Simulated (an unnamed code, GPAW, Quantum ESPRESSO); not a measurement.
# Bands by layer and vacuum level of the (111) face of fcc Al (9-atom slab), part 7 of 8

Aim: the bands that angle-resolved photoemission would see on the (111) face of fcc Al (9-atom slab), and the vacuum level.

From the literature, measured:
- Work function, clean Al(111): 4.24 eV (quoted literature experimental value). Quoted in “Microstructure, Corrosion and Mechanical Properties of TiC Particles/Al-5Mg Composite Fillers for Tungsten Arc Welding of 5083 Aluminum Alloy”, 2019, pmc:6766326.

unnamed code, Quantum ESPRESSO 7.5 and GPAW 26.7.0; DFT, PBE, plane-wave PAW, default files, scalar-relativistic (the session's first sound run).

So far, work function, upper face (eV): step 3 (relaxation, PBE) 4.04; step 4 (layer-resolved bands, DOS and potential, PBE) 4.08; step 5 (core holes, PBE) 4.07; step 7 (Quantum ESPRESSO: planar potential) 4.08.

## (10) GPAW, plane waves

This step: DFT, PBE, PAW datasets of GPAW, plane waves, scalar-relativistic (GPAW 26.7.0).

GPAW, with its own PAW datasets and plane waves, is a further check on the main run's cell.

File run.py:

```python
import json
import numpy as np
from ase import Atoms
from ase.parallel import paropen
from gpaw import GPAW, PW, FermiDirac, Mixer, MixerDif, setup_paths

atoms = Atoms(['Al', 'Al', 'Al', 'Al', 'Al', 'Al', 'Al', 'Al', 'Al'],
              cell=[[2.863507, 0.0, 0.0], [1.431753, 2.47987, 0.0], [0.0, 0.0, 34.704347]],
              scaled_positions=[[-0.0, 0.0, 0.767744], [0.333333, 0.333333, 0.700272], [0.666667, 0.666667, 0.634143], [0.0, 0.0, 0.56737], [0.333333, 0.333333, 0.5], [0.666667, 0.666667, 0.43263], [0.0, -0.0, 0.365857], [0.333333, 0.333333, 0.299728], [0.666667, 0.666667, 0.232256]],
              pbc=(True, True, True))
params = dict(mode=PW(420),
              xc='PBE',
              kpts={'size': (18, 18, 1), 'gamma': True},
              occupations=FermiDirac(0.05),
              nbands=-10,
              maxiter=200,
              txt='gs.txt',
              mixer=Mixer(0.05, 8, 80))
atoms.calc = calc = GPAW(**params)
atoms.get_potential_energy()
ef = calc.get_fermi_level()
nk, ns = len(calc.get_ibz_k_points()), calc.get_number_of_spins()
out = dict(free=atoms.get_potential_energy(force_consistent=True), ef=ef, nel=calc.get_number_of_electrons(), cell=atoms.cell[:], frac=atoms.get_scaled_positions(wrap=False),
           eig=[[calc.get_eigenvalues(k, s) for k in range(nk)] for s in range(ns)], forces=atoms.get_forces(apply_constraint=False))
out['v'] = calc.get_electrostatic_potential().mean(axis=(0, 1))
out['site_potential'] = calc.get_atomic_electrostatic_potentials()
dos = calc.dos(shift_fermi_level=False)
e = ef + np.arange(-30, 12, 0.05)
out['e'], out['dos'] = e - ef, dos.raw_dos(e, width=0.15)
kpts = [[-0.333333, 0.333333, 0.0], [-0.366667, 0.316667, 0.0], [-0.4, 0.3, 0.0], [-0.433333, 0.283333, 0.0], ..., [-0.35, 0.3, 0.0]]  # list cut here
bands = calc.fixed_density(kpts=kpts, symmetry='off', txt='bands.txt', convergence={'bands': -2})
out['band_e'] = [[bands.get_eigenvalues(k, s) for k in range(len(kpts))] for s in range(ns)]
bands.write('bands.gpw', mode='all')
with paropen('out.json', 'w') as f:
    json.dump(out, f, default=lambda a: a.tolist())
```

Command:

```sh
> OMP_NUM_THREADS=1 mpirun -n 4 gpaw python run.py > run.log
```

Numbers of over 12 decimals in the logs are rounded to 6 here.

Output:

```text
__  _  _
 | _ |_)|_||  |
 |__||  | ||/\| - 26.7.0

units:  Angstrom and eV
cores:  4
OpenMP: True

Versions:

Paths:

Git-hashes:

OMP_NUM_THREADS: 1

Environment variables:
  GPAW_CPUPY:          False
  GPAW_DEBUG:          False
  GPAW_MPI_BACKEND:    cgpaw
  GPAW_MPI_OPTIONS:    None
  GPAW_NO_C_EXTENSION: False
  GPAW_NO_GPU_MPI:     False
  GPAW_TRACE:          False
  GPAW_USE_GPUS:       False

Input parameters:
  mode=PW(ecut=420.0),
  kpts=MonkhorstPack(size=(18, 18, 1), gamma=True),
  maxiter=200,
  mixer=Pulay(name='pulay', nmaxold=8, beta=0.05, weight=80, sigma=0.015, g_ss=None),
  nbands=-10,
  occupations=Occupations(name='fermi-dirac', width=0.05, fixmagmom=False),
  xc=XC(name='PBE')

Diagonalizing LCAO Hamiltonian
Converting LCAO to pw mode

       Al

           Al

               Al

       Al

           Al

               Al

       Al

           Al

               Al

Atoms  # Å, Bohr magnetons
|   | symbol |        x |        y |         z |    initial magnetic moments |
|---|--------|----------|----------|-----------|-----------------------------|
| 0 |     Al | 0.000000 | 0.000000 | 26.644054 | ( 0.0000,  0.0000,  0.0000) |
| 1 |     Al | 1.431752 | 0.826623 | 24.302482 | ( 0.0000,  0.0000,  0.0000) |
| 2 |     Al | 2.863508 | 1.653247 | 22.007519 | ( 0.0000,  0.0000,  0.0000) |
| 3 |     Al | 0.000000 | 0.000000 | 19.690205 | ( 0.0000,  0.0000,  0.0000) |
| 4 |     Al | 1.431752 | 0.826623 | 17.352173 | ( 0.0000,  0.0000,  0.0000) |
| 5 |     Al | 2.863508 | 1.653247 | 15.014142 | ( 0.0000,  0.0000,  0.0000) |
| 6 |     Al | 0.000000 | 0.000000 | 12.696828 | ( 0.0000,  0.0000,  0.0000) |
| 7 |     Al | 1.431752 | 0.826623 | 10.401865 | ( 0.0000,  0.0000,  0.0000) |
| 8 |     Al | 2.863508 | 1.653247 |  8.060293 | ( 0.0000,  0.0000,  0.0000) |

Unit cell  # Å
| periodic |        x |        y |         z |   lengths |    angles |
|----------|----------|----------|-----------|-----------|-----------|
|      yes | 2.863507 | 0.000000 |  0.000000 |  2.863507 | 90.000000 |
|      yes | 1.431753 | 2.479870 |  0.000000 |  2.863507 | 90.000000 |
|      yes | 0.000000 | 0.000000 | 34.704347 | 34.704347 | 60.000011 |

Number of symmetries: 1
Symmetry operations  # r_c * U_cc + t_c -> r_c
|   | kind |            matrix            |
|---|------|------------------------------|
| 0 |  E   |  1, 0, 0,  0, 1, 0,  0, 0, 1 |

BZ-sampling:
  Number of BZ points: 324
  Number of IBZ points: 164

  Monkhorst-Pack size: [18, 18, 1]
  Monkhorst-Pack shift: [0.027778, 0.027778, 0.0]

K-points  # in reciprocal-cell coordinates
|     |                                coordinates |     weight |
|-----|--------------------------------------------|------------|
|   0 | ( -0.00000000,  -0.00000000,   0.00000000) | 0.00308642 |
|   1 | ( -0.00000000,   0.05555556,   0.00000000) | 0.00617284 |
|   2 | ( -0.00000000,   0.11111111,   0.00000000) | 0.00617284 |
|   3 | ( -0.00000000,   0.16666667,   0.00000000) | 0.00617284 |
|   4 | ( -0.00000000,   0.22222222,   0.00000000) | 0.00617284 |
|   5 | ( -0.00000000,   0.27777778,   0.00000000) | 0.00617284 |
|   6 | ( -0.00000000,   0.33333333,   0.00000000) | 0.00617284 |
|   7 | ( -0.00000000,   0.38888889,   0.00000000) | 0.00617284 |
|   8 | ( -0.00000000,   0.44444444,   0.00000000) | 0.00617284 |
|   9 | ( -0.00000000,   0.50000000,   0.00000000) | 0.00308642 |
| ... |                                            |            |
| 163 | (  0.50000000,   0.50000000,   0.00000000) | 0.00308642 |

Plane wave coefficients: 4860
Cutoff: 420.0 eV

Spin-components: 1 (collinear spins)
Bands:           23
Projectors:      45
Spin-degeneracy: 2
Datatype:        complex128

  Storage: CPU
  Wave functions: 291_560_512 bytes (72_890_128 per core)
  Projectors: 291_560_512 bytes (72_890_128 per core)

Parallelization:
  kpt:    4
  domain: 1
  band:   1

Density:
  Valence electrons: 27.0
  Components: 1
  Grid points: [ 14  14 168]
  Charge: 0.0  # |e|

Potential:
  Grid points: [ 14  14 168]

species:
  Al:
    name:    Aluminium
    Z:       13.0
    valence: 3
    core:    10
    charge:  0.0  # [|e|]
    file:    Al.PBE.gz
    compensation charges:
      type: gauss
      rc: 0.34  # [Å]
      lmax: 2
    cutoffs:
      filter: 1.91  # [Å]
      core: 2.36  # [Å]
    projectors
    | kind |    occ | energy [eV] | rcut [Å] |
    |------|--------|-------------|----------|
    |   3s |  2.000 |      -7.753 |    1.085 |
    |   3p |  1.000 |      -2.712 |    1.085 |
    |    s |        |      19.459 |    1.085 |
    |    p |        |      24.499 |    1.085 |
    |    d |        |       0.000 |    1.085 |

    Using partial waves for Al as LCAO basis

Reference energy: -59430.809384  # eV

eigensolver:
  PPCG
  Converge bands: occupied
  niter=2

density mixing:
  Pulay-Mixer
  Linear mixing parameters: 0.05
  Old densities: 8
  Fourier metric: weight=80, sigma=0.015

occupation numbers:
  Fermi-Dirac:
    width: 0.0500  # eV

poisson solver:
  ecut: 3360.0  # eV

xc functional:
  name: PBE with 2 nearest neighbor stencil

convergence criteria:
- Maximum [total energy] change in last 3 cyles: 0.0005 eV / valence electron
- Maximum integral of absolute [dens]ity change: 0.0001 electrons / valence electron
- Maximum integral of absolute [eigenst]ate change: 4e-08 eV^2 / valence electron
maximum number of iterations: 200

SCF iterations
|iter     |      energy | eigst |  dens |
|---------|-------------|-------|-------|
|iter:   1|  -33.121023 | -0.17 |       |
|iter:   2|  -33.177931 | -1.67 | -0.92 |
|iter:   3|  -32.989759 | -2.94 | -0.96 |
|iter:   4|  -32.946169 | -3.25 | -0.97 |
|iter:   5|  -32.922272 | -3.20 | -1.03 |
|iter:   6|  -32.933472 | -4.02 | -1.17 |
|iter:   7|  -32.968742 | -2.83 | -1.22 |
|iter:   8|  -32.933373 | -3.58 | -1.67 |
|iter:   9|  -32.920498 | -3.55 | -1.76 |
|iter:  10|  -32.917760 | -4.62 | -2.21 |
|iter:  11|  -32.917211c| -5.46 | -2.38 |
|iter:  12|  -32.916796c| -4.81 | -2.44 |
|iter:  13|  -32.916811c| -6.04 | -2.93 |
|iter:  14|  -32.916830c| -5.96 | -2.99 |
|iter:  15|  -32.916830c| -6.95 | -3.32 |
|iter:  16|  -32.916826c| -7.30 | -3.37 |
|iter:  17|  -32.916828c| -7.80c| -3.47 |
|iter:  18|  -32.916833c| -7.61c| -3.53 |
|iter:  19|  -32.916835c| -7.45c| -3.71 |
|iter:  20|  -32.916835c| -7.93c| -4.10c|

Converged in 20 steps
Energy contributions relative to reference atoms: (reference = -59430.809384)

Energy contributions:
  Kinetic:          30.185870
  Coulomb:         -14.557924
  Zero:             -0.047196
  External:          0.000000
  Xc:              -48.483592
  Entropy:          -0.027986
  Spinorbit:         0.000000
  ----------------------------
  Free energy:     -32.930828
  Extrapolated:    -32.916835

dipole moment: (-22.076342, -12.745785, -0.000081)  # |e|*Ang

Fermi level: 2.711
Eigenvalues  # (at kpt = [-0.000, -0.000, 0.000])
| band index |      eig [eV] | occ [0-2] |
|------------|---------------|-----------|
|          0 |        -8.320 |     2.000 |
|        ... |               |           |
|          4 |        -6.473 |     2.000 |
|          5 |        -5.670 |     2.000 |
|          6 |        -4.726 |     2.000 |
|          7 |        -3.605 |     2.000 |
|          8 |        -2.363 |     2.000 |
|          9 |        -1.213 |     2.000 |
|         10 |         0.262 |     2.000 |
|         11 |         1.773 |     2.000 |
|         12 |         3.272 |     0.000 |
|         13 |         4.724 |     0.000 |
|         14 |         5.891 |     0.000 |
|         15 |         6.673 |     0.000 |
|         16 |         6.826 |     0.000 |
|         17 |         8.046 |     0.000 |
|         18 |         8.192 |     0.000 |
|         19 |         9.903 |     0.000 |
|        ... |               |           |
|         22 |        12.147 |     0.000 |

No gap
No difference between direct/indirect transitions

Forces  # eV/Ang
|        x |        y |        z |
|----------|----------|----------|
| -0.00000 | -0.00000 |  0.02999 |  # Al   0
|  0.00000 |  0.00000 |  0.03755 |  # Al   1
| -0.00000 | -0.00000 | -0.01634 |  # Al   2
| -0.00000 |  0.00000 | -0.06527 |  # Al   3
|  0.00000 |  0.00000 | -0.00003 |  # Al   4
| -0.00000 | -0.00000 |  0.06531 |  # Al   5
| -0.00000 | -0.00000 |  0.01633 |  # Al   6
|  0.00000 |  0.00000 | -0.03760 |  # Al   7
| -0.00000 | -0.00000 | -0.02987 |  # Al   8

  Init:     2.245  # ╸
  Forces:   1.026  # ╸

Max RSS: 395.953  # MiB
```

Numbers from this step:

- free energy: -32.93 eV
- Fermi energy: 2.711 eV
- DOS at the Fermi level: 3.372 states/eV/cell

A(k,E), total over k along the path and E. Zero: Fermi level.

Ten even steps from '0' (0.0 eV⁻¹) to '9' (7.8 eV⁻¹), each cell a mean:
```
000000530121011213211000000000
000004621001110002222111110000
000015301210001212311211000000
000155210002221000233023453100
010354002000000011231311002110
325443100111001200123123445233
333660010001210001232221000523
023542002000000010022321244520
444720100121112100133312201554
458301010000000001003222233254
676011002100000020022222211257
781101100022122100102322222257
942101011000000001010432224448
711110101100000120101234443458
121101010022222002011154444671
022110101100000010111135456710
012111020022222101111115885000
002211102000000011111122100000
002221110120001200111130000000
000321101002220011111220000000
000132110210000211112300000000
000032112012121021213100000000
```
Columns: k along the path (Å⁻¹) from 0 to 3.46; rows upwards: E (eV) from -7.7 to 3.7.

Peaks of A(k,E) at the labelled points: for each region the eleven nearest the zero at most, each over 6 % of that point's highest, and the highest may be left out; weight and spread sum the levels within three half widths or 0.3 eV, so near peaks share levels. Peaks of the spectral function, the first 40 of 93 rows:

```csv
point,weight on,E (eV),A (1/eV),weight near the peak,rms spread of levels (eV)
K,total,-3.06,20.2,6,0.093
K,total,-2.7,14.11,3,0.07
K,total,-2.56,8.244,3,0.07
K,total,-2.2,9.137,3,0.052
K,total,-2.1,14.19,3,0.052
K,total,-1.7,7.664,3,0.085
K,total,-1.52,13.59,4,0.165
K,total,-1.24,6.967,3,0.133
K,total,-0.62,12.77,2,0
K,total,0.58,13.15,3,0.091
K,total,0.78,7.122,3,0.091
K,top,-3.06,3.851,0.841,0.085
K,top,-2.7,3.754,0.814,0.07
K,top,-2.56,2.207,0.814,0.07
K,top,-2.2,2.639,0.762,0.055
K,top,-2.1,3.202,0.762,0.055
K,top,-1.7,1.874,0.571,0.089
K,top,-1.52,2.196,0.732,0.17
K,top,-1.24,1.15,0.474,0.134
K,top,-0.62,4.225,0.665,0
K,top,0.58,3.448,0.696,0.082
K,top,0.78,1.263,0.696,0.082
K,middle,-3.06,4.274,2.14,0.081
K,middle,-2.7,4.954,1.053,0.07
K,middle,-2.56,2.838,1.053,0.07
K,middle,-2.2,2.935,1.07,0.049
K,middle,-2.1,5.395,1.07,0.049
K,middle,-1.7,1.605,0.917,0.071
K,middle,-1.52,4.941,1.337,0.158
K,middle,-1.24,2.857,1.161,0.136
K,middle,-0.62,2.067,0.318,0
K,middle,0.58,3.912,1.046,0.096
K,middle,0.78,3.145,1.046,0.096
Γ,total,-7.44,6.358,1,0
Γ,total,-6.32,6.356,1,0
Γ,total,-5.08,6.291,1,0
Γ,total,-3.92,6.357,1,0
Γ,total,-2.44,6.21,1,0
Γ,total,-0.94,6.372,1,0
Γ,total,0.56,6.384,1,0
```

The planar mean, electrostatic potential oscillates, so the rows of the table below give means over windows of 2.38 Å about each position, cut where the curve ends. Its maxima inside the range that stand out by 2 % of the span (Å: eV): 9.2: -0.454, 11.6: -0.676, 13.8: -0.577, 16.2: -0.472, 18.5: -0.472, 20.9: -0.577, 23.1: -0.676, 25.5: -0.454. Its minima: 8.1: -15.8, 10.4: -15.9, 12.7: -15.9, 15.0: -15.8, 17.4: -15.9, 19.7: -15.8, 22.0: -15.9, 24.3: -15.9, 26.6: -15.8.

From the Fermi level. Table of planar mean, electrostatic potential by z; means over each step:

z (Å), planar mean, electrostatic potential (eV) and a bar from the least value:
```
     1.19        4.1 ##############################
     3.57        4.1 ##############################
     5.95        3.2 ############################
     8.33       -6.9 #
    10.71       -7.1 
    13.09       -7.1 
    15.47       -7.0 #
    17.85       -7.0 #
    20.23       -7.1 
    22.61       -7.2 
    24.99       -7.1 
    27.37       -4.9 ######
    29.75        4.0 ##############################
    32.13        4.1 ##############################
    34.51        4.1 ##############################
```

The DOS has structure finer than the step of the table below, so its rows give means over 0.5 eV, whole bins alone (the curve runs from -12.3 to 1.1 eV). Peaks (eV: height): -4.30: 3.22, -3.80: 3.75, -3.00: 4.03, -2.10: 3.80, -1.30: 3.68, -0.40: 4.56, 0.40: 4.48.

Table of DOS by E, zero at the Fermi level; means over each step:

```csv
E (eV),DOS (states/eV/cell)
-12.0,0
-11.5,0.00115
-11.0,0.226
-10.5,0.683
-10.0,0.983
-9.5,1.24
-9.0,1.50
-8.5,1.57
-8.0,1.83
-7.5,1.96
-7.0,2.18
-6.5,2.31
-6.0,2.30
-5.5,2.71
-5.0,2.66
-4.5,2.87
-4.0,3.06
-3.5,3.01
-3.0,3.62
-2.5,3.12
-2.0,3.52
-1.5,3.37
-1.0,3.18
-0.5,4.16
0.0,3.45
0.5,4.01
```

Levels are drawn here with a half width of 0.05 eV, so heights of A(k,E) don't compare between steps with other widths.

## (11) The programs side by side

Each program ran the same cell and functional with its own potentials and basis. Levels are from each run's zero of energy.

```csv
quantity,unnamed code,QE,GPAW
"work function, upper face (eV)",4.08,4.08,4.08
level at K (eV),-1.23,-1.24,-1.23
level at K (eV),-0.62,-0.63,-0.62
level at K (eV),0.58,0.57,0.58
level at K (eV),0.77,0.77,0.78
level at Γ (eV),-3.92,-3.94,-3.92
level at Γ (eV),-2.44,-2.46,-2.45
level at Γ (eV),-0.94,-0.94,-0.94
level at Γ (eV),0.56,0.56,0.56
level at M (eV),-0.51,-0.52,-0.51
level at M (eV),-0.43,-0.43,-0.43
level at M (eV),0.74,0.73,0.74
level at M (eV),0.75,0.75,0.75
```

(Continued in part 8 of 8.)

[Logs are printed without paths, hosts, clocks, repeated set-up lines and the standing remarks that a program may print on its own settings, such as how far it seeks lower states.]

[Hosts, paths, dates, database ids (printed as entryN), source tags and the programs' standing remarks are cut or masked in the printed files.]

[Maps of the electrostatic potential energy from the unnamed code leave out the sawtooth potential of an applied field or a dipole correction, so their vacuum need not be flat; work functions include it.]
